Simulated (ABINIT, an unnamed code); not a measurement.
# Excitons of MgH2 (P4_2/mnm) on ever denser meshes, part 3 of 3

Aim: follow the lowest exciton of MgH2 (P4_2/mnm) as the mesh is refined.

ABINIT 10.8.3 and the unnamed code; PBE and many-body steps on it, plane waves. Known limits of the many-body steps: not at the basis limit; coarse k mesh; bindings not settled in the k mesh.

So far. Step 8 (Dielectric constant by perturbation theory): The field response gives a mean ε∞ of 3.97, which the model screening below takes as its input. Step 10 (Empty states on the mesh, 4×4×6 mesh, 30 bands): On this mesh the gap is 3.948 eV.

### Step 12. Empty states on the mesh, 6×6×8 mesh, 30 bands

This step: DFT, PBE, plane waves, norm-conserving pseudopotentials.

Contents of run.abi:

```
acell 3*1.0 Angstrom
rprim 
  4.516800000000 0.000000000000 0.000000000000
  0.000000000000 4.516800000000 0.000000000000
  0.000000000000 0.000000000000 3.020500000000
ntypat 2
znucl 12 1
natom 6
typat 1 1 2 2 2 2
xred 
  0.000000000000 0.000000000000 0.000000000000
  0.500000000000 0.500000000000 0.500000000000
  0.306000000000 0.306000000000 0.000000000000
  0.194000000000 0.806000000000 0.500000000000
  0.694000000000 0.694000000000 0.000000000000
  0.806000000000 0.194000000000 0.500000000000
pp_dirpath "pseudos"
pseudos "Mg.upf, H.upf"
ecut 38
ngkpt 6 6 8
nshiftk 1
shiftk 0.11 0.21 0.31
kptopt 3
chksymbreak 0
iscf -2
irdden 1
istwfk *1
nband 30
nbdbuf 4
tolwfr 1e-09
nstep 60
prtvol 0
indata_prefix "in"
outdata_prefix "out"
tmpdata_prefix "tmp"
```

Launch:

```bash
> OMP_NUM_THREADS=1 mpirun -n 8 abinit run.abi > log
```

Numbers of over 12 decimals in the logs are rounded to 6 here.

The program printed:

```text
.Version 10.8.3 of ABINIT. v10.8.2 released Aug 2026.

 Symmetries : space group P4_2/m n m (#136); Bravais tP (primitive tetrag.)
[... echo of the input left out ...]
== DATASET  1 ==================================================================
-   mpi_nproc: 8, omp_nthreads: 1 (-1 if OMP is not activated)

--- !DatasetInfo
iteration_state: {dtset: 1, }
dimensions: {natom: 6, nkpt: 288, mband: 30, nsppol: 1, nspinor: 1, nspden: 1, mpw: 4679, }
cutoff_energies: {ecut:  38.0, pawecutdg:  -1.0, }
[...]
-0.21803   -0.03785   -0.03558    0.00043    0.19342    0.20426    0.34807    0.35259
   0.40741    0.42368    0.49130    0.54672    0.54802    0.60222    0.63756    0.64271
   0.65525    0.73830    0.76322    0.81396    0.83273    0.83722
 prteigrs : prtvol=0 or 1, do not print more k-points.

== END DATASET(S) ==============================================================
================================================================================

 -outvars: echo values of variables after computation  --------
            nband          30
             nkpt         288
          spgroup         136
 [... the other variables as echoed above ...]

 Calculation completed.
```

This step gave:

```
gap                                                           : 3.790 eV
k of the valence top                                          : 0.185, -0.1317, -0.0862
k of the conduction bottom                                    : 0.3517, 0.3683, -0.4612
least direct gap                                              : 4.609 eV
k points computed                                             : 288
lowest point of the top converged band, above the valence top : 16.06 eV
```

On this mesh the gap is 3.790 eV.

### Step 13. Denser, shifted k mesh (6×6×8)

This step: Bethe-Salpeter equation on PBE with a scissors shift, plane waves, norm-conserving pseudopotentials.

run.abi, as its differences from that of step 12:

```diff
@@ -24,10 +24,23 @@
 chksymbreak 0
-iscf -2
+istwfk *1
+occopt 1
+irdwfk 1
+optdriver 99
+bs_calctype 1
+mbpt_sciss 1.973 eV
+bs_loband 9
+nband 18
+bs_exchange_term 1
+bs_coulomb_term 21
+bs_coupling 0
+bs_algorithm 2
+bs_freq_mesh 0 13 0.1 eV
+zcut 0.15 eV
+ecuteps 3
+ecutwfn 19
+inclvkb 2
+mdf_epsinf 3.97
 irdden 1
-istwfk *1
-nband 30
-nbdbuf 4
-tolwfr 1e-09
-nstep 60
-prtvol 0
+bs_haydock_niter 300
+bs_haydock_tol -0.02 0
 indata_prefix "in"
```

The program printed:

```text
.Version 10.8.3 of ABINIT. v10.8.2 released Aug 2026.

 Symmetries : space group P4_2/m n m (#136); Bravais tP (primitive tetrag.)
[... echo of the input left out ...]
== DATASET  1 ==================================================================
-   mpi_nproc: 8, omp_nthreads: 1 (-1 if OMP is not activated)

--- !DatasetInfo
iteration_state: {dtset: 1, }
dimensions: {natom: 6, nkpt: 288, mband: 18, nsppol: 1, nspinor: 1, nspden: 1, mpw: 1662, }
cutoff_energies: {ecut:  19.0, pawecutdg:  -1.0, }
[...]
0.1000   3.8961   0.0021   3.2263   0.0009   3.7195   0.0017
   0.2000   3.8983   0.0043   3.2273   0.0019   3.7212   0.0033
[...]
0.8000   3.9414   0.0176   3.2460   0.0076   3.7550   0.0137
   0.9000   3.9539   0.0200   3.2513   0.0085   3.7647   0.0155

== END DATASET(S) ==============================================================
================================================================================

 -outvars: echo values of variables after computation  --------
           etotal      0.0000000000E+00
            nband          18
             nkpt         288
          spgroup         136
 [... the other variables as echoed above ...]

 Calculation completed.
```

Hardware: 8 MPI ranks.

Numbers from this step:

```
direct gap of the transition levels : 6.582 eV
transitions in the window           : 6912
Coulomb term of one mesh cell       : 0.3953 eV
```

Mean over the three Cartesian directions of q; broadening 0.15 eV; transition window only. Limits: finite bands, cutoff and mesh; exciton not shown settled in the k mesh. The ε₂ by photon energy; read off at these points:

```
photon energy (eV)     BSE  no electron-hole interaction  Kohn-Sham, no shift
              0.00       0                             0                    0
              0.50  0.0084                       0.00463               0.0108
              1.00  0.0174                       0.00957               0.0224
              1.50  0.0276                        0.0149               0.0362
              2.00    0.04                        0.0210               0.0537
              2.50  0.0558                        0.0282               0.0780
              3.00  0.0774                        0.0372                0.115
              3.50   0.109                        0.0490                0.179
              4.00   0.159                        0.0650                0.317
              4.50   0.248                        0.0884                0.881
              5.00   0.436                         0.125                 3.70
              5.50   0.989                         0.190                 6.99
              5.90    3.28                         0.294                 11.4
              6.00    5.34                         0.335                 11.3
              6.50    17.1                         0.968                 7.42
              7.00    15.1                          3.88                 6.78
              7.50    5.89                          7.38                 5.22
              7.90    3.98                          11.4                 4.61
              8.00    3.90                          11.1                 4.24
              8.50    3.12                          7.37                 2.80
              9.00    2.07                          6.70                 2.18
              9.50    1.67                          5.10                 1.96
             10.00    1.21                          4.10                 1.54
             10.50    1.01                          2.78                 1.15
             11.00   0.901                          2.15                0.865
             11.50   0.647                          1.96                0.643
             12.00   0.482                          1.52                0.538
             12.50   0.386                          1.13                0.380
             13.00   0.286                         0.857                0.243
```

### Step 14. Two recursion steps

run.abi, as its differences from that of step 13:

```diff
@@ -19,6 +19,6 @@
 ecut 38
-ngkpt 6 6 8
+ngkpt 4 4 4
 nshiftk 1
-shiftk 0.11 0.21 0.31
-kptopt 3
+shiftk 0 0 0
+kptopt 1
 chksymbreak 0
@@ -30,17 +30,15 @@
 mbpt_sciss 1.973 eV
-bs_loband 9
-nband 18
+bs_loband 10
+nband 15
 bs_exchange_term 1
-bs_coulomb_term 21
+bs_coulomb_term 11
 bs_coupling 0
 bs_algorithm 2
-bs_freq_mesh 0 13 0.1 eV
+bs_freq_mesh 0 10 0.1 eV
 zcut 0.15 eV
-ecuteps 3
+ecuteps 4
 ecutwfn 19
 inclvkb 2
-mdf_epsinf 3.97
-irdden 1
-bs_haydock_niter 300
-bs_haydock_tol -0.02 0
+irdscr 1
+bs_haydock_niter 2
 indata_prefix "in"
```

The program printed:

```text
.Version 10.8.3 of ABINIT. v10.8.2 released Aug 2026.

 Symmetries : space group P4_2/m n m (#136); Bravais tP (primitive tetrag.)
[... echo of the input left out ...]
== DATASET  1 ==================================================================
-   mpi_nproc: 8, omp_nthreads: 1 (-1 if OMP is not activated)

--- !DatasetInfo
iteration_state: {dtset: 1, }
dimensions: {natom: 6, nkpt: 18, mband: 15, nsppol: 1, nspinor: 1, nspden: 1, mpw: 1663, }
cutoff_energies: {ecut:  19.0, pawecutdg:  -1.0, }
electrons: {nelect:   2.40000000E+01, charge:   0.00000000E+00, occopt:   1.00000000E+00, tsmear:   1.00000000E-02, }

 Exciton: Calculation of dielectric properties by solving the Bethe-Salpeter equation
 in frequency domain and reciprocal space on a transitions basis set.
 Based on a program developed by L. Reining, V. Olevano, F. Sottile,
 S. Albrecht, and G. Onida. Incorporated in ABINIT by M. Giantomassi.

.Using double precision arithmetic ; gwpc =  8

[... cell and pseudopotentials left out ...]
--------------------------------------------------------------------------------

 ==== K-mesh for the wavefunctions ====
 Number of points in the irreducible wedge :    18
[... list of points left out ...]
 Together with 16 symmetry operations and time-reversal symmetry
 yields    64 points in the full Brillouin Zone.

 ==== Q-mesh for the screening function ====
 Number of points in the irreducible wedge :    18
[... list of points left out ...]
 Together with 16 symmetry operations and time-reversal symmetry
 yields    64 points in the full Brillouin Zone.

 vcoul_init : cutoff-mode = AUXILIARY_FUNCTION
 q-points for optical limit:   1
     1)      0.000010    0.000020    0.000030
 setmesh: FFT mesh size selected  =    30x   30x   20
[...]
q = (  1.358469  0.000000  0.000000) [r.l.u.]
 q = (  0.000000  1.358469  0.000000) [r.l.u.]
 q = (  0.000000  0.000000  0.908443) [r.l.u.]
 q = (  1.358469  0.000000  0.000000) [r.l.u.]
 q = (  0.000000  1.358469  0.000000) [r.l.u.]
 q = (  0.000000  0.000000  0.908443) [r.l.u.]
 Number of electrons calculated from density =   23.9111; Expected =   24.0000
 average of density, n =  0.057499
 r_s =    1.6072
 omega_plasma =   23.1306 [eV]

. Writing resonant excitonic Hamiltonian on file out_BSR; file size=   0.00 [Gb].
 Writing KS-RPA macroscopic dielectric function without local fields to file: out_RPA_NLF_MDF
 Writing GW-RPA macroscopic dielectric function without local fields to file: out_GW_NLF_MDF
 WARNING: Haydock algorithm did not converge within   2.00E-02 after 2 iterations.
 WARNING: Haydock algorithm did not converge within   2.00E-02 after 2 iterations.
 WARNING: Haydock algorithm did not converge within   2.00E-02 after 2 iterations.
 WARNING: Haydock algorithm did not converge within   2.00E-02 after 2 iterations.
 WARNING: Haydock algorithm did not converge within   2.00E-02 after 2 iterations.
 WARNING: Haydock algorithm did not converge within   2.00E-02 after 2 iterations.
 Writing EXC Macroscopic dielectric function to file: out_EXC_MDF

 Macroscopic dielectric function:
 omega [eV] <KS_RPA_nlf>  <GW_RPA_nlf>  <BSE>
   0.0000   3.2973   0.0000   2.7461   0.0000   2.9559   0.0000
   0.1000   3.2979   0.0018   2.7463   0.0008   2.9562   0.0009
   0.2000   3.2997   0.0037   2.7471   0.0016   2.9572   0.0018
[...]
0.8000   3.3369   0.0152   2.7628   0.0064   2.9757   0.0075
   0.9000   3.3477   0.0172   2.7674   0.0072   2.9810   0.0084

== END DATASET(S) ==============================================================
================================================================================

 -outvars: echo values of variables after computation  --------
           etotal      0.0000000000E+00
            nband          15
             nkpt          18
          spgroup         136
 [... the other variables as echoed above ...]

 Calculation completed.
```

The run ended normally, though the input holds a fault or crude settings.

The fault put into this input: two recursion steps.

### Step 15. The runs together

```csv
run,mesh,transitions,broadening (eV),direct gap (eV),lowest state (eV),binding (eV),mesh cell's term (eV),tallest peak (eV),height
excitons,4×4×4,1536,0.15,6.638,5.919,0.719,0.708,6.80,24.9
triplet (no exchange term),4×4×4,1024,0.15,6.638,5.836,0.802,0.708,-,-
beyond Tamm-Dancoff,4×4×4,1024,0.15,6.638,5.920,0.718,0.708,6.90,23.0
model screening,4×4×4,1536,0.15,6.638,-,-,0.653,7.00,25.7
"denser, shifted k mesh (4×4×6)",4×4×6,2304,0.15,6.698,-,-,0.570,6.90,17.1
"denser, shifted k mesh (6×6×8)",6×6×8,6912,0.15,6.582,-,-,0.395,6.50,17.1
```

### Step 16. Summary of results

```yaml
excitons: lowest state 5.919 eV (not settled in the k mesh)
triplet_no_exchange_term: lowest state 5.836 eV (not settled in the k mesh)
beyond_tamm_dancoff: lowest state 5.920 eV (not settled in the k mesh)
model_screening: tallest peak 7.0 eV
denser_shifted_k_mesh_4x4x6: tallest peak 6.9 eV
denser_shifted_k_mesh_6x6x8: tallest peak 6.5 eV
```

**Reading.** On the 4×4×4 mesh the lowest exciton lies at 5.919 eV, 0.719 eV below the direct gap; one cell of the mesh carries a screened Coulomb term of 0.71 eV by a cubic estimate, rough for this lattice, so this binding is not shown settled. Triplet (no exchange term), against «excitons (4×4×4)»: the lowest state moves by −0.083 eV (keys changed: nband, bs_exchange_term and bs_freq_mesh). Triplets are dark. Beyond Tamm-Dancoff, against «excitons (4×4×4)»: the lowest state stays within 0.01 eV (keys changed: nband, bs_coupling and bs_freq_mesh). Model screening, against «excitons (4×4×4)»: the tallest peak goes from 6.80 eV to 7.00 eV (keys changed: bs_coulomb_term, bs_algorithm, irdscr, mdf_epsinf, irdden, bs_haydock_niter and bs_haydock_tol). Denser, shifted k mesh (4×4×6), against «model screening (4×4×4)»: the tallest peak goes from 7.00 eV to 6.90 eV (keys changed: ngkpt, shiftk, kptopt and ecuteps). Denser, shifted k mesh (6×6×8), against «denser, shifted k mesh (4×4×6)»: the tallest peak goes from 6.90 eV to 6.50 eV (keys changed: ngkpt). For «beyond Tamm-Dancoff» the program prints the energy to 0.01 eV alone, so further digits and smaller shifts mean nothing. A rigid shift treats all transitions alike. In the G0W0 table the openings from the upper filled bands to the empty bands at the same k run from +1.62 to +2.14 eV (median +2.01), where the shift is +1.97 eV, so peaks stand off by such differences. Lines within a few meV of each other can be one level split by numerical noise, or distinct levels. Screening is static and electronic alone, and only transitions inside the band window count. The 4×4×4 mesh is coarse for this cell, which bears on the long-range parts of exchange and screening.

[Paths, hosts, dates, memory and timing lines, banners, echoed tables and standing remarks are left out of the program output.]

[Logs are printed without paths, hosts, clocks, repeated set-up lines and the standing remarks that a program may print on its own settings, such as how far it seeks lower states.]

[Runs of the session that timed out or met a known fault of the program may be left out.]

[Hosts, paths, dates, database ids (printed as entryN), source tags and the programs' standing remarks are cut or masked in the printed files.]

[G0W0 gaps are taken among the corrected bands and points alone; a level outside them can change the order at an edge.]

[Where the unnamed code stands beside ABINIT at settings called matched, ABINIT's density can come from a denser mesh and the files from another edition; pairs whose starting gaps differed by over 0.03 eV were left out, so agreement reads better than it is.]
